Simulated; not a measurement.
**MgB2C2 (Pnnm): V_C-H, q = +3**

One charge state (+3) of a complex in MgB2C2 (Pnnm), run in a cell of 80 host atoms with 1 C taken out and 1 H put in.

Main program and level: unnamed code; plane-wave PAW DFT, PBEsol; relaxation and single points of a defect supercell at fixed charge in a uniform background.

## 1. Starting point

The cell holds 80 atoms: 16 Mg, 32 B, 31 C and 1 H. Its edges and angles: a = 8.529 Å, b = 8.529 Å, c = 11.064 Å, α = 90.0°, β = 90.0°, γ = 65.6°. It derives from MgB2C2 (space group Pnnm). Nearest the centre at fractional (0.497, 0.283, 0.625): H80 at 0.13 Å, B45 at 1.57 Å, B71 at 1.59 Å, B52 at 1.59 Å, Mg63 at 2.32 Å, Mg44 at 2.32 Å, Mg42 at 2.40 Å, C76 at 2.72 Å. The cell carries charge +3.

As a file:

```xyz
80
Lattice="4.6170 7.1710 0.0000 -4.6170 7.1710 0.0000 0.0000 0.0000 11.0636" Properties=species:S:1:pos:R:3 pbc="T T T"
Mg   -2.3085    3.5855    1.3829
Mg    2.3085    3.5855    1.3829
Mg    0.0000    0.0000    0.0000
Mg    0.0000    7.1710    0.0000
B    -0.5350    5.2320    1.3829
B    -0.5350   12.4030    1.3829
B     0.5350    1.9390    1.3829
B     0.5350    9.1100    1.3829
B    -1.7735    8.8175    0.0000
B     2.8435    8.8175    0.0000
B    -2.8435    5.5245    0.0000
B     1.7735    5.5245    0.0000
C    -0.9958    1.5835    1.3829
C    -0.9958    8.7545    1.3829
C     0.9958    5.5875    1.3829
C     0.9958   12.7585    1.3829
C    -1.3128    5.1690    0.0000
C     3.3043    5.1690    0.0000
C    -3.3043    9.1730    0.0000
C     1.3128    9.1730    0.0000
Mg   -2.3085    3.5855    4.1488
Mg    2.3085    3.5855    4.1488
Mg    0.0000    0.0000    2.7659
Mg    0.0000    7.1710    2.7659
B    -0.5350    5.2320    4.1488
B    -0.5350   12.4030    4.1488
B     0.5350    1.9390    4.1488
B     0.5350    9.1100    4.1488
B    -1.7735    8.8175    2.7659
B     2.8435    8.8175    2.7659
B    -2.8435    5.5245    2.7659
B     1.7735    5.5245    2.7659
C    -0.9958    1.5835    4.1488
C    -0.9958    8.7545    4.1488
C     0.9958    5.5875    4.1488
C     0.9958   12.7585    4.1488
C    -1.3128    5.1690    2.7659
C     3.3043    5.1690    2.7659
C    -3.3043    9.1730    2.7659
C     1.3128    9.1730    2.7659
Mg   -2.3085    3.5855    6.9147
Mg    2.3085    3.5855    6.9147
Mg    0.0000    0.0000    5.5318
Mg    0.0000    7.1710    5.5318
B    -0.5350    5.2320    6.9147
B    -0.5350   12.4030    6.9147
B     0.5350    1.9390    6.9147
B     0.5350    9.1100    6.9147
B    -1.7735    8.8175    5.5318
B     2.8435    8.8175    5.5318
B    -2.8435    5.5245    5.5318
B     1.7735    5.5245    5.5318
C    -0.9958    1.5835    6.9147
C    -0.9958    8.7545    6.9147
C     0.9958   12.7585    6.9147
C    -1.3128    5.1690    5.5318
C     3.3043    5.1690    5.5318
C    -3.3043    9.1730    5.5318
C     1.3128    9.1730    5.5318
Mg   -2.3085    3.5855    9.6806
Mg    2.3085    3.5855    9.6806
Mg    0.0000    0.0000    8.2977
Mg    0.0000    7.1710    8.2977
B    -0.5350    5.2320    9.6806
B    -0.5350   12.4030    9.6806
B     0.5350    1.9390    9.6806
B     0.5350    9.1100    9.6806
B    -1.7735    8.8175    8.2977
B     2.8435    8.8175    8.2977
B    -2.8435    5.5245    8.2977
B     1.7735    5.5245    8.2977
C    -0.9958    1.5835    9.6806
C    -0.9958    8.7545    9.6806
C     0.9958    5.5875    9.6806
C     0.9958   12.7585    9.6806
C    -1.3128    5.1690    8.2977
C     3.3043    5.1690    8.2977
C    -3.3043    9.1730    8.2977
C     1.3128    9.1730    8.2977
H     1.1176    5.6208    6.9147
```

The host's dielectric constants go in as inputs: (10.49, 6.47, 9.37) for the electrons alone, (15.98, 10.31, 13.23) with the ions, computed on the host (DFPT, PBEsol).

The cell's shortest repeat is 8.5 Å.

The total moment is held at 2 μB.

## 2. Relaxation, PBEsol

The atoms start from small random displacements, which break the site symmetry. Forces are taken at the zone centre alone. The cell holds 3 electrons fewer than the neutral one, with a uniform background that keeps it neutral on the whole. The moment is locked at 2 μB to get this spin state; other moments, where tried, are runs of their own.

qp3_M2.relax/input.yaml

```yaml
crystal:
  lattice:
    - [4.61704896, 7.1710112, 0.0]
    - [-4.61704896, 7.1710112, 0.0]
    - [0.0, 0.0, 2.76589616]
  atoms:
    - { symbol: Mg, position: [0.0, 0.5, 0.5] }
    - { symbol: Mg, position: [0.5, 0.0, 0.5] }
    - { symbol: Mg, position: [0.0, 0.0, 0.0] }
    - { symbol: Mg, position: [0.5, 0.5, 0.0] }
    - { symbol: B, position: [0.30686491, 0.42274145, 0.5] }
    - { symbol: B, position: [0.80686491, 0.92274145, 0.5] }
    - { symbol: B, position: [0.19313509, 0.07725855, 0.5] }
    - { symbol: B, position: [0.69313509, 0.57725855, 0.5] }
    - { symbol: B, position: [0.42274145, 0.80686491, 0.0] }
    - { symbol: B, position: [0.92274145, 0.30686491, 0.0] }
    - { symbol: B, position: [0.07725855, 0.69313509, 0.0] }
    - { symbol: B, position: [0.57725855, 0.19313509, 0.0] }
    - { symbol: C, position: [0.00257364, 0.21824658, 0.5] }
    - { symbol: C, position: [0.50257364, 0.71824658, 0.5] }
    - { symbol: C, position: [0.49742636, 0.28175342, 0.5] }
    - { symbol: C, position: [0.99742636, 0.78175342, 0.5] }
    - { symbol: C, position: [0.21824658, 0.50257364, 0.0] }
    - { symbol: C, position: [0.71824658, 0.00257364, 0.0] }
    - { symbol: C, position: [0.28175342, 0.99742636, 0.0] }
    - { symbol: C, position: [0.78175342, 0.49742636, 0.0] }
  supercell: [1, 1, 4]
  defects:
    - { vacancy: 54 }
    - { interstitial: { symbol: H, position: [0.512938, 0.270882, 0.625] } }
total_charge: 3
basis:
  ecutwfc: 420
  xc_grid: 2
hamiltonian:
  xc: pbesol
kpoints:
  mp_grid: { grid: [1, 1, 1] }
magnetization:
  spin_polarized: true
  initial_magnetization: 2
  spin_locking: { lock_magnetization: hard }
scf:
  occupations: { method: fixed }
  max_iter: 80
output:
  forces: true
  charged_corrections:
    epsilon: [10.49, 6.47, 9.37]
    static_epsilon: [15.98, 10.31, 13.23]
    defect_position: [0.497092, 0.282568, 0.625]
relax:
  f_tol: 0.02
  max_steps: 80
  random_displacement: { seed: 5006 }
checkpoint:
  write: "../qp3_M2.relax.run"
  compress: false
  write_wavefunctions: true
  write_every: 100000
```

Run with:

```sh
$ dft run input.yaml --threads 4 --pin off --max-ram 6594MiB --backend cpu --events-out ev --progress --plain --runs-dir out
```

Numbers of over 12 decimals in the logs are rounded to 6 here.

Output:

```text
[... repeated set-up lines and file paths are left out, and long positions are rounded to six places ...]
Engine: dft, x86_64-unknown-linux-gnu
Pseudopotentials: kind: paw
Pseudopotential: Mg, paw, valence charge 10, recommended cutoff 420 eV (normal), Mg.paw
Pseudopotential: B, paw, valence charge 3, recommended cutoff 420 eV (normal), B.paw
Pseudopotential: C, paw, valence charge 4, recommended cutoff 420 eV (normal), C.paw
Pseudopotential: H, paw, valence charge 1, recommended cutoff 420 eV (normal), H.paw
Functional definition: PBEsol
  exchange = pbesol_x
  correlation = pbesol_c
Crystal: 80 atoms, lattice volume = 732.606 Å³
Basis set: ecut = 420 eV, 14317 PW (Γ), exchange–correlation on 120×120×150 points (8 copies of the dense FFT grid, shifted against one another)
Bands: 270, of which v1, the nominal top of the filled ones, is band 189 counted from 1 (188 counted from 0)
Symmetry: 1 space group operations
k-points: 1
Non-local potential: Mg, projectors of the file, l = 0: 3, l = 1: 2, l = 2: 1
Non-local potential: B, projectors of the file, l = 0: 2, l = 1: 2, l = 2: 1
Non-local potential: C, projectors of the file, l = 0: 2, l = 1: 2, l = 2: 1
Non-local potential: H, projectors of the file, l = 0: 2, l = 1: 1
PAW form: soft (Blöchl's): semilocal exchange-correlation on the pseudo side does not see the compensation charge
PAW frozen core: Mg, regenerated for the run's functional, and the local potential with it (the file was generated under x = pbe(κ = 0.804, μ = 0.219515), c = pbe(β = 0.066725))
PAW frozen core: B, regenerated for the run's functional, and the local potential with it (the file was generated under x = pbe(κ = 0.804, μ = 0.219515), c = pbe(β = 0.066725))
PAW frozen core: C, regenerated for the run's functional, and the local potential with it (the file was generated under x = pbe(κ = 0.804, μ = 0.219515), c = pbe(β = 0.066725))
PAW one-centre angular grid: Mg, 110 points (default); XC on 64 Gauss nodes
PAW one-centre angular grid: B, 110 points (default); XC on 64 Gauss nodes
PAW one-centre angular grid: C, 110 points (default); XC on 64 Gauss nodes
PAW one-centre angular grid: H, 110 points (default); XC on 64 Gauss nodes
Initial density: superposition of atomic densities (chi_scale 0.1, normalization cell, long waves kept (reshape's long-wave potential 0.11 eV rms))
Starting moments: Σ|m| = 2 μB on 80 of 80 sites
Initial wavefunctions: pseudopotential atomic-orbital guess
Functional: x = pbesol(κ = 0.804, μ = 0.123457), c = pbesol(β = 0.046)
SCF iter   1: F=—  HF=-43205.386167 eV  |F-HF|=—  |Δ(HF+E_count)|=         —  Δρ=5.80e-2 (↑5.64e-2 ↓5.80e-2)  dr2=1.16e2  dr2_m=7.99e-2  M=2.000 μB ∫|m|=2.004 μB  β_m=0.30  ethr=3.10e-3  ⟨swp⟩=5.0  Hψ=1718  notcnv=0  defer=156
preconditioner: auto → Resta (q_TF=auto, 2.443 Å⁻¹)  ε∞=3.8  [insulator: Δε(μ)=0.041 eV  Ē_g=13.016 eV  n_scr=190 (ndim 8)  ℏωp=21.7 eV  f_vac=0.000  ε∞_Penn≈3.8]
spin=Collinear: Resta preconditioning applied to the charge; magnetization (m = ρ↑ − ρ↓) channel mixes plain (no charge-response kernel on spin).
SCF iter   2: F=—  HF=-43183.131619 eV  |F-HF|=—  |Δ(HF+E_count)|=    2.23e1  Δρ=3.63e-2 (↑3.59e-2 ↓3.63e-2)  dr2=4.44e1  dr2_m=4.45e-2  M=2.000 μB ∫|m|=2.012 μB  β_m=0.53  ethr=3.10e-3  ⟨swp⟩=2.0  Hψ=809  notcnv=0  defer=151
SCF iter   3: F=—  HF=-43168.606835 eV  |F-HF|=—  |Δ(HF+E_count)|=    1.45e1  Δρ=8.57e-3 (↑8.15e-3 ↓8.57e-3)  dr2=2.65e0  dr2_m=1.55e-2  M=2.000 μB ∫|m|=2.112 μB  β_m=0.62  ethr=3.10e-3  ⟨swp⟩=3.0  Hψ=915  notcnv=0  defer=156
SCF iter   4: F=—  HF=-43167.918943 eV  |F-HF|=—  |Δ(HF+E_count)|=   6.88e-1  Δρ=2.61e-3 (↑2.54e-3 ↓2.61e-3)  dr2=3.57e-1  dr2_m=2.70e-3  M=2.000 μB ∫|m|=2.137 μB  β_m=0.65  ethr=7.02e-4  ⟨swp⟩=2.0  Hψ=737  notcnv=0  defer=158
SCF iter   5: F=—  HF=-43167.873996 eV  |F-HF|=—  |Δ(HF+E_count)|=   4.49e-2  Δρ=1.12e-3 (↑1.11e-3 ↓1.12e-3)  dr2=5.42e-2  dr2_m=7.77e-4  M=2.000 μB ∫|m|=2.154 μB  β_m=0.78  ethr=9.44e-5  ⟨swp⟩=2.5  Hψ=607  notcnv=0  defer=158
SCF iter   6: F=—  HF=-43167.879659 eV  |F-HF|=—  |Δ(HF+E_count)|=   5.66e-3  Δρ=4.69e-4 (↑4.30e-4 ↓4.69e-4)  dr2=1.14e-2  dr2_m=1.14e-4  M=2.000 μB ∫|m|=2.161 μB  β_m=0.75  ethr=1.43e-5  ⟨swp⟩=3.0  Hψ=611  notcnv=0  defer=158
SCF iter   7: F=—  HF=-43167.879958 eV  |F-HF|=—  |Δ(HF+E_count)|=   2.99e-4  Δρ=1.58e-4 (↑1.53e-4 ↓1.58e-4)  dr2=1.06e-3  dr2_m=8.94e-6  M=2.000 μB ∫|m|=2.165 μB  β_m=0.81  ethr=3.03e-6  ⟨swp⟩=2.0  Hψ=589  notcnv=0  defer=158
SCF iter   8: F=—  HF=-43167.880624 eV  |F-HF|=—  |Δ(HF+E_count)|=   6.67e-4  Δρ=6.51e-5 (↑6.51e-5 ↓6.15e-5)  dr2=3.08e-4  dr2_m=1.77e-6  M=2.000 μB ∫|m|=2.165 μB  β_m=0.76  ethr=2.81e-7  ⟨swp⟩=2.0  Hψ=717  notcnv=0  defer=158
SCF iter   9: F=—  HF=-43167.880640 eV  |F-HF|=—  |Δ(HF+E_count)|=   1.55e-5  Δρ=2.00e-5 (↑1.82e-5 ↓2.00e-5)  dr2=1.84e-5  dr2_m=2.21e-7  M=2.000 μB ∫|m|=2.165 μB  β_m=0.77  ethr=8.15e-8  ⟨swp⟩=2.0  Hψ=575  notcnv=0  defer=158
SCF iter  10: F=—  HF=-43167.880645 eV  |F-HF|=—  |Δ(HF+E_count)|=   5.76e-6  Δρ=6.46e-6 (↑6.26e-6 ↓6.46e-6)  dr2=1.86e-6  dr2_m=3.85e-8  M=2.000 μB ∫|m|=2.165 μB  β_m=0.78  ethr=2.65e-9  ⟨swp⟩=3.5  Hψ=1207  notcnv=0
SCF iter  11: F=-43167.880646 eV  HF=-43167.880646 eV  |F-HF|=1.21e-7  |Δ(HF+E_count)|=   7.21e-7  Δρ=2.65e-6 (↑2.47e-6 ↓2.65e-6)  dr2=3.73e-7  dr2_m=5.39e-9  M=2.000 μB ∫|m|=2.165 μB  ethr=4.93e-10  ⟨swp⟩=3.0  Hψ=959  notcnv=0
SCF 1 converged in 11 iterations: F = -43167.880646 eV  dr2 = 3.73e-7
  greatest PAW one-centre occupation: 1.000 electrons in one spin orbital (limit 2), on the Mg atom at site 43 (counted from 0), in its partial waves of l = 0
relax step   1: F+E_penalty+E_count = -43167.88064607 eV  Δ(F+E_penalty+E_count) = +0.000e0 eV  max|allowed force component| = 3.885e0 eV/Å  Δτ_max = 0.0000 Å  (11 SCF iters, dr2 threshold 1.00e-5 eV, accepted)
[... the SCF cycles and remarks between the steps are left out from here to the last step ...]
relax step   2: F+E_penalty+E_count = -43173.16078742 eV  Δ(F+E_penalty+E_count) = -5.280e0 eV  max|allowed force component| = 2.157e0 eV/Å  Δτ_max = 0.1409 Å  (7 SCF iters, dr2 threshold 1.00e-4 eV, accepted)
relax step   3: F+E_penalty+E_count = -43174.65128352 eV  Δ(F+E_penalty+E_count) = -1.490e0 eV  max|allowed force component| = 8.616e-1 eV/Å  Δτ_max = 0.1187 Å  (7 SCF iters, dr2 threshold 1.00e-4 eV, accepted)
relax step   4: F+E_penalty+E_count = -43174.79140218 eV  Δ(F+E_penalty+E_count) = -1.401e-1 eV  max|allowed force component| = 7.011e-1 eV/Å  Δτ_max = 0.2000 Å  (6 SCF iters, dr2 threshold 1.00e-4 eV, accepted)
relax step   5: F+E_penalty+E_count = -43174.86916428 eV  Δ(F+E_penalty+E_count) = -7.776e-2 eV  max|allowed force component| = 3.979e-1 eV/Å  Δτ_max = 0.0745 Å  (5 SCF iters, dr2 threshold 7.84e-5 eV, accepted)
relax step   6: F+E_penalty+E_count = -43174.92983979 eV  Δ(F+E_penalty+E_count) = -6.068e-2 eV  max|allowed force component| = 5.136e-1 eV/Å  Δτ_max = 0.2000 Å  (6 SCF iters, dr2 threshold 5.10e-5 eV, accepted)
relax step   7: F+E_penalty+E_count = -43175.00691367 eV  Δ(F+E_penalty+E_count) = -7.707e-2 eV  max|allowed force component| = 4.970e-1 eV/Å  Δτ_max = 0.1950 Å  (5 SCF iters, dr2 threshold 8.50e-5 eV, accepted)
relax step   8: F+E_penalty+E_count = -43174.95360999 eV  Δ(F+E_penalty+E_count) = +5.330e-2 eV  max|allowed force component| = 5.359e-1 eV/Å  Δτ_max = 0.2000 Å  (5 SCF iters, dr2 threshold 1.00e-4 eV, rejected (line search))
relax step   9: F+E_penalty+E_count = -43175.03701340 eV  Δ(F+E_penalty+E_count) = -3.010e-2 eV  max|allowed force component| = 1.190e-1 eV/Å  Δτ_max = 0.0652 Å  (8 SCF iters, accepted)
relax step  10: F+E_penalty+E_count = -43175.03983281 eV  Δ(F+E_penalty+E_count) = -2.819e-3 eV  max|allowed force component| = 9.845e-2 eV/Å  Δτ_max = 0.0262 Å  (6 SCF iters, dr2 threshold 8.84e-7 eV, accepted)
relax step  11: F+E_penalty+E_count = -43175.04730994 eV  Δ(F+E_penalty+E_count) = -7.477e-3 eV  max|allowed force component| = 1.376e-1 eV/Å  Δτ_max = 0.0747 Å  (7 SCF iters, dr2 threshold 6.06e-7 eV, accepted)
relax step  12: F+E_penalty+E_count = -43175.05288305 eV  Δ(F+E_penalty+E_count) = -5.573e-3 eV  max|allowed force component| = 1.943e-1 eV/Å  Δτ_max = 0.0451 Å  (6 SCF iters, dr2 threshold 1.30e-5 eV, accepted)
relax step  13: F+E_penalty+E_count = -43175.06262855 eV  Δ(F+E_penalty+E_count) = -9.745e-3 eV  max|allowed force component| = 1.176e-1 eV/Å  Δτ_max = 0.0609 Å  (5 SCF iters, dr2 threshold 3.77e-5 eV, accepted)
relax step  14: F+E_penalty+E_count = -43174.97021129 eV  Δ(F+E_penalty+E_count) = +9.242e-2 eV  max|allowed force component| = 6.762e-1 eV/Å  Δτ_max = 0.1412 Å  (7 SCF iters, dr2 threshold 5.07e-6 eV, rejected (line search))
relax step  15: F+E_penalty+E_count = -43175.06884735 eV  Δ(F+E_penalty+E_count) = -6.219e-3 eV  max|allowed force component| = 6.389e-2 eV/Å  Δτ_max = 0.0689 Å  (8 SCF iters, accepted)
relax step  16: F+E_penalty+E_count = -43175.07012141 eV  Δ(F+E_penalty+E_count) = -1.274e-3 eV  max|allowed force component| = 3.720e-2 eV/Å  Δτ_max = 0.0154 Å  (6 SCF iters, dr2 threshold 1.20e-6 eV, accepted)
relax step  17: F+E_penalty+E_count = -43175.07059257 eV  Δ(F+E_penalty+E_count) = -4.712e-4 eV  max|allowed force component| = 1.206e-2 eV/Å  Δτ_max = 0.0108 Å  (6 SCF iters, dr2 threshold 4.08e-7 eV, accepted)
iter 1 solved again at ethr=3.19e-12 eV; its pass at ethr=3.10e-3 eV (dr2=1.21e-8 eV) is discarded
SCF iter   1: F=—  HF=-43175.070593 eV  |F-HF|=—  |Δ(HF+E_count)|=         —  Δρ=6.09e-7 (↑5.57e-7 ↓6.09e-7)  dr2=1.20e-8  dr2_m=5.16e-10  M=2.000 μB ∫|m|=2.156 μB  β_m=0.30  ethr=3.19e-12  ⟨swp⟩=1.0  Hψ=1228  notcnv=0  defer=150
SCF iter   2: F=-43175.070593 eV  HF=-43175.070593 eV  |F-HF|=2.39e-9  |Δ(HF+E_count)|=   1.22e-9  Δρ=4.46e-7 (↑4.19e-7 ↓4.46e-7)  dr2=5.78e-9  dr2_m=3.36e-10  M=2.000 μB ∫|m|=2.156 μB  ethr=3.18e-12  ⟨swp⟩=2.0  Hψ=926  notcnv=0
SCF 18 converged in 2 iterations: F = -43175.070593 eV  dr2 = 5.78e-9
relax step  18: F+E_penalty+E_count = -43175.07059257 eV  Δ(F+E_penalty+E_count) = -3.129e-9 eV  max|allowed force component| = 1.205e-2 eV/Å  Δτ_max = 0.0000 Å  (2 SCF iters, accepted)
NSCF: frozen V_eff on 1 k-points
the band table was solved once a step of the walk had ended and its energy, with any forces and stress, was formed, with the checks that follow a solve (2585 applications of the Hamiltonian). They found nothing against the state; [...]
SCF converged after 2 iterations
Magnetization: 2.0000 μB (190.0000 up, 188.0000 down)
Absolute magnetization: 2.1599 μB (∫|ρ↑−ρ↓|, with the PAW one-centre terms)
Spin contamination: 0.0032 ħ² per cell (⟨S²⟩ above its minimum at these occupations)
Per-site moments (μB) at R_I (Å): [(0.0002528, 0.947606), (-0.000449691, 0.951376), (0.000709233, 0.948777), [... 77 left out ...]
Free energy (F): -43175.070593 eV
Harris-Foulkes:  -43175.070593 eV  (|F-HF|=2.39e-9)
Internal energy: -43175.070593 eV  (E = F + TS)
E sigma→0 (E₀):  -43175.070593 eV
Fermi energy:    8.117899 (↑ 8.394328, ↓ 7.563073) eV
--- Per-component energies (eV) ---
  E_band       = -4918.274548
  E_kinetic    = 5563.322648
  E_local      = -30323.461584  (includes V_loc(G=0)·N_el)
  E_nonlocal   = 2744.320029
  E_hartree    = 10728.905159
  E_xc         = -2964.865639
  E_vxc        = -3658.837187  (∫ρ·V_xc dr)
  E_paw        = -9857.742459  (= ΣΔE_a)
  E_vpaw       = -701.426473  (= ΣTr[D̂ρ^β])
  E_aug_tail   = -0.001051  (compensation charges beyond the density's cutoff)
  E_ewald      = -19067.614358
  E_core_change = 2.066662  (= ΣΔE_core)
  E_smearing   = -0.000000  (= −TS)
  E_closure    = -0.000000  (closes the sum)
  E_deformation_potential = 49.430011  (in the stress; not in F)
  Σ components = -43175.070593   (vs F -43175.070593, Δ=0.00e0)
--- Forces (eV/Å), atoms counted from 1 ---
  atom   1  Mg     0.00153812     0.00076588    -0.00073005
  atom   2  Mg    -0.00116815    -0.00080937    -0.00021895
  [... 39 atoms left out ...]
  atom  42  Mg    -0.00550565     0.00709559     0.00268731
  [... 1 atom left out ...]
  atom  44  Mg     0.00018807    -0.00220343     0.00147570
  atom  45  B      0.01181486    -0.00026226     0.00840681
  [... 6 atoms left out ...]
  atom  52  B      0.01009879    -0.00233699    -0.00699950
  [... 3 atoms left out ...]
  atom  56  C     -0.00886650    -0.00019204    -0.01205259
  [... 6 atoms left out ...]
  atom  63  Mg    -0.00516511     0.00067195     0.00119110
  [... 7 atoms left out ...]
  atom  71  B     -0.00201048     0.00251155    -0.00417381
  [... 4 atoms left out ...]
  atom  76  C     -0.00691652    -0.00041857     0.00477929
  atom  77  C      0.00017497     0.00103710     0.00876937
  [... 2 atoms left out ...]
  atom  80  H     -0.00106864    -0.00107340    -0.00258212
  max |Σ_I F_I| component: 2.56e-5 eV/Å
--- Charged-cell corrections in eV (Makov–Payne, q = +3.000 e, ε = [15.980, 10.310, 13.230]) ---
  F (periodic)     = -43175.070593  (uncorrected; the corrections below are reported, never added to it)
  E_corr1          = +1.536103  (monopole, q²α_M/2ε̄L, of the cell on which ε is isotropic)
  F Makov-Payne    = -43173.534490  (F + E_corr1; no measured alignment; for a localised charge, not one spread in a band: unchecked)
  no potential alignment in this run, which stands beside a crystal: run the host's input off dft write-host-input, and read the two finished runs by dft place-levels (neither reads a slab, a wire or a sheet, whose cell leaves a vacuum)
--- Band table (eV) ---
  k-point 0 ↑: bands = ["-66.8751", "-66.8182", "-66.8175", "-66.7503", [... 262 left out ...] "17.1249", "17.2051", "17.3414", "17.3535"]
  k-point 0 ↓: bands = ["-66.8702", "-66.8179", "-66.8173", "-66.7444", [... 262 left out ...] "17.1545", "17.2358", "17.3827", "17.3874"]
--- Relaxed structure (18 steps of the walk, 16 accepted, 0 SCFs on fresh bases) ---
  F+E_penalty+E_count = -43175.07059257 eV   max|allowed force component| = 1.205e-2 eV/Å
  atoms:
    - { symbol: Mg, position: [-0.000844, 0.500454, 0.124446] }
    - { symbol: Mg, position: [0.500506, -0.000626, 0.124160] }
    [... 39 atoms left out ...]
    - { symbol: Mg, position: [0.505386, -0.008434, 0.625193] }
    [... 1 atom left out ...]
    - { symbol: Mg, position: [0.495648, 0.505522, 0.498558] }
    - { symbol: B, position: [0.290127, 0.456311, 0.625155] }
    [... 6 atoms left out ...]
    - { symbol: B, position: [0.604174, 0.179246, 0.469614] }
    [... 3 atoms left out ...]
    - { symbol: C, position: [0.220059, 0.500713, 0.498202] }
    [... 6 atoms left out ...]
    - { symbol: Mg, position: [0.499509, 0.500298, 0.750753] }
    [... 7 atoms left out ...]
    - { symbol: B, position: [0.574727, 0.180272, 0.760337] }
    [... 4 atoms left out ...]
    - { symbol: C, position: [0.220664, 0.503818, 0.751232] }
    - { symbol: C, position: [0.718878, 3.504559726069667e-5, 0.750068] }
    [... 2 atoms left out ...]
    - { symbol: H, position: [0.483428, 0.243779, 0.662078] }
```

The job ended after 86 s (4 threads of Intel Xeon Platinum 8375C at 2.90GHz (Ice Lake), shared host; peak memory 1.5 GiB; 5.3 min of CPU time).

(Part 1 of 2 ends here.)

[Logs are printed without paths, hosts, clocks, repeated set-up lines and the standing remarks that a program may print on its own settings, such as how far it seeks lower states.]

[Hosts, paths, dates, database ids (printed as entryN), source tags and the programs' standing remarks are cut or masked in the printed files.]

[A defect's name tells the site on which it was built; relaxed atoms can leave that site.]

[For some hosts the program warned that the k-mesh of the response run may be too coarse for force constants and the static dielectric constant; such warnings are not shown here.]
